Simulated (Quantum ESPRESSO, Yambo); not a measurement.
# Excitons of PbI2 (P-3m1) on ever denser meshes, part 4 of 4

Wanted: excitons and ε₂ of PbI2 (P-3m1), with cost.

Quantum ESPRESSO 7.5 and Yambo 5.3.0; PBE and many-body steps on it, plane waves. Known limits of the many-body steps: not at the basis limit; no spin-orbit coupling in some runs; coarse k mesh; bindings not settled in the k mesh.

So far. Step 14 (Empty states on the mesh, 9×9×6 mesh, 114 bands): On this mesh the gap is 1.436 eV. Step 16 (k mesh (9×9×6)): The lowest state lies at 2.101 eV, 0.163 eV under the direct gap.

## (16) k mesh (9×9×6) (continued)

Level of this step: Bethe-Salpeter equation on PBE with a scissors shift with spin-orbit coupling, plane waves, norm-conserving pseudopotentials (Yambo).

Field along x; broadening 0.1 eV; transition window only. Limits: finite bands, cutoff and mesh; exciton not shown settled in the k mesh. ε₂ against photon energy; read off at these points:

```csv
photon energy (eV),BSE,no electron-hole interaction
0.00,0.0528,0.0356
0.20,0.0613,0.0401
0.40,0.0720,0.0457
0.60,0.0860,0.0525
0.80,0.105,0.0610
1.00,0.131,0.0719
1.20,0.169,0.0864
1.40,0.231,0.106
1.60,0.341,0.136
1.80,0.592,0.183
2.00,1.61,0.277
2.20,3.20,0.617
2.40,6.63,1.08
2.50,8.95,1.15
2.60,7.21,1.59
2.80,6.68,4.04
3.00,8.02,4.43
3.20,8.87,5.81
3.40,7.27,6.88
3.60,6.41,7.82
3.80,4.33,9.02
3.95,2.88,9.31
4.00,2.62,9.01
```

The window of bands is narrower than in the first exciton run, so this row is not like for like with it.

## (17) Spectrum in a wider window

bse10.in

```
optics
bss
bse
em1s
dipoles
rim_cut
RandQpts= 1000000
RandGvec= 1 RL
Chimod= "HARTREE"
BSKmod= "SEX"
BSEmod= "resonant"
BSSmod= "h"
BSENGexx= 20 Ry
BSENGBlk= 4 Ry
% BSEQptR
 1 | 1 |
%
% BSEBands
 53 | 62 |
%
% BEnRange
 0 | 7 | eV
%
% BDmRange
 0.1 | 0.1 | eV
%
BEnSteps= 141
% BLongDir
 1 | 0 | 0 |
%
% BndsRnXs
 29 | 114 |
%
NGsBlkXs= 4 Ry
% LongDrXs
 1 | 1 | 1 |
%
% KfnQP_E
 0.828 | 1.0 | 1.0 |
%
BSHayTrs= -0.02
FFTGvecs= 34 Ry
```

The run is started by

```bash
$ OMP_NUM_THREADS=2 mpirun -n 8 yambo -F bse10.in -J bse10,bse9_W -C bse10 > bse10.log
```

The log of the run:

```text
 Yambo, version 5.3.0

 [02] CORE Variables Setup
 =========================

  [... cell, symmetries and grids as in the set-up ...]

  [02.05] Energies & Occupations
  ==============================

  [X] === General ===
  [X] Electronic Temperature                        :  0.000000  0.000000 [eV K]
  [X] Bosonic    Temperature                        :  0.000000  0.000000 [eV K]
  [X] Finite Temperature mode                       : no
  [X] El. density                                   :  0.44670E+24 [cm-3]
[...]
[08.01.06] BSE solver(s) @q1
   ============================

   [08.01.07] Haydock Solver in the optics basis @q1 using the hermitian scheme
   ============================================================================

   Accuracy (requested)      : -0.020000 [o/o]

   [WARNING] [EPS_extend] Possible inaccuracy in the EPS prolungation

   [WARNING] [EPS_extend] Possible inaccuracy in the EPS prolungation

   [WARNING] [EPS_extend] Possible inaccuracy in the EPS prolungation

   [WARNING] [EPS_extend] Possible inaccuracy in the EPS prolungation

   [WARNING] [EPS_extend] Possible inaccuracy in the EPS prolungation
   Iterations                :   57

 [11] Game Over & Game summary
```

Numbers from this step:

- transitions in the window: 11664
- direct gap of the transition levels: 2.264 eV

The ε₂ has structure finer than the step of the table below, so its rows give means over 0.2 eV, whole bins alone (the curve runs from 0 to 7 eV). Peaks (eV: height): BSE 2.45: 8.89, 3.20: 10.3, 4.05: 9.47; no electron-hole interaction 3.95: 9.78, 4.35: 8.31.

Field along x; broadening 0.1 eV; transition window only. Limits: finite bands, cutoff and mesh; exciton not shown settled in the k mesh. The ε₂ by photon energy; means over each step:

| photon energy (eV) | BSE | no electron-hole interaction |
| --- | --- | --- |
| 0.2 | 0.0805 | 0.0530 |
| 0.4 | 0.0934 | 0.0596 |
| 0.6 | 0.110 | 0.0677 |
| 0.8 | 0.132 | 0.0777 |
| 1.0 | 0.162 | 0.0904 |
| 1.2 | 0.205 | 0.107 |
| 1.4 | 0.274 | 0.129 |
| 1.6 | 0.395 | 0.162 |
| 1.8 | 0.679 | 0.213 |
| 2.0 | 1.83 | 0.318 |
| 2.2 | 3.53 | 0.661 |
| 2.4 | 6.91 | 1.09 |
| 2.6 | 7.68 | 1.82 |
| 2.8 | 7.02 | 3.91 |
| 3.0 | 8.53 | 4.50 |
| 3.2 | 10.1 | 5.78 |
| 3.4 | 9.53 | 7.07 |
| 3.6 | 9.16 | 8.12 |
| 3.8 | 7.78 | 9.29 |
| 4.0 | 8.54 | 9.20 |
| 4.2 | 8.08 | 7.39 |
| 4.4 | 6.50 | 8.08 |
| 4.6 | 5.51 | 7.83 |
| 4.8 | 4.55 | 7.13 |
| 5.0 | 3.67 | 6.90 |
| 5.2 | 2.58 | 6.50 |
| 5.4 | 1.68 | 6.13 |
| 5.6 | 0.992 | 5.66 |
| 5.8 | 0.614 | 3.77 |
| 6.0 | 0.423 | 2.40 |
| 6.2 | 0.273 | 1.42 |
| 6.4 | 0.201 | 0.883 |
| 6.6 | 0.149 | 0.551 |
| 6.8 | 0.114 | 0.364 |

## (18) The runs together

```
                       run   mesh  transitions  broadening (eV)  direct gap (eV)  lowest state (eV)  binding (eV)  mesh cell's term (eV)  tallest peak (eV)  height
                  excitons  3×3×2          288              0.1            2.264              1.869         0.395                  0.405               2.90    19.1
            k mesh (3×3×4)  3×3×4          576              0.1            2.264              1.879         0.385                  0.338               2.35    16.8
            k mesh (6×6×4)  6×6×4         1728              0.1            2.264              2.034         0.230                  0.237               2.55    12.9
            k mesh (9×9×6)  9×9×6         3888              0.1            2.264              2.101         0.163                  0.161               2.50    8.95
spectrum in a wider window  9×9×6        11664              0.1            2.264                  -             -                      -               3.20    10.3
```

## (19) Summary of results

- excitons: lowest state 1.869 eV (not settled in the k mesh)
- k mesh (3×3×4): lowest state 1.879 eV (not settled in the k mesh)
- k mesh (6×6×4): lowest state 2.034 eV (not settled in the k mesh)
- k mesh (9×9×6): lowest state 2.101 eV (not settled in the k mesh)
- spectrum in a wider window: tallest peak 3.2 eV

In words: On the 3×3×2 mesh the lowest exciton lies at 1.869 eV, 0.395 eV below the direct gap; one cell of the mesh carries a screened Coulomb term of 0.41 eV by a cubic estimate, rough for this lattice, so this binding is not shown settled. That state is dark or weak; the first strong one lies at 1.877 eV. Bindings below are those of the lowest state. k mesh (3×3×4), against «excitons (3×3×2)»: the lowest state moves by +0.010 eV. k mesh (6×6×4), against «k mesh (3×3×4)»: the lowest state moves by +0.155 eV (keys changed: BSEBands, the mesh and the band window). k mesh (9×9×6), against «k mesh (6×6×4)»: the lowest state moves by +0.067 eV (keys changed: BSEBands, the mesh and the band window). Spectrum in a wider window, against «k mesh (9×9×6)»: the tallest peak goes from 2.50 eV to 3.20 eV (keys changed: BSEBands, BSSmod, BEnSteps, BSHayTrs, BEnRange and the band window). Lines within a few meV of each other can be one level split by numerical noise, or distinct levels. Screening is static and electronic alone, and only transitions inside the band window count. The 3×3×2 mesh is coarse for this cell, which bears on the long-range parts of exchange and screening.

[Paths, hosts, dates, memory and timing lines, banners, echoed tables and standing remarks are left out of the program output.]

[Logs are printed without paths, hosts, clocks, repeated set-up lines and the standing remarks that a program may print on its own settings, such as how far it seeks lower states.]

[Runs of the session that timed out or met a known fault of the program may be left out.]

[Hosts, paths, dates, database ids (printed as entryN), source tags and the programs' standing remarks are cut or masked in the printed files.]
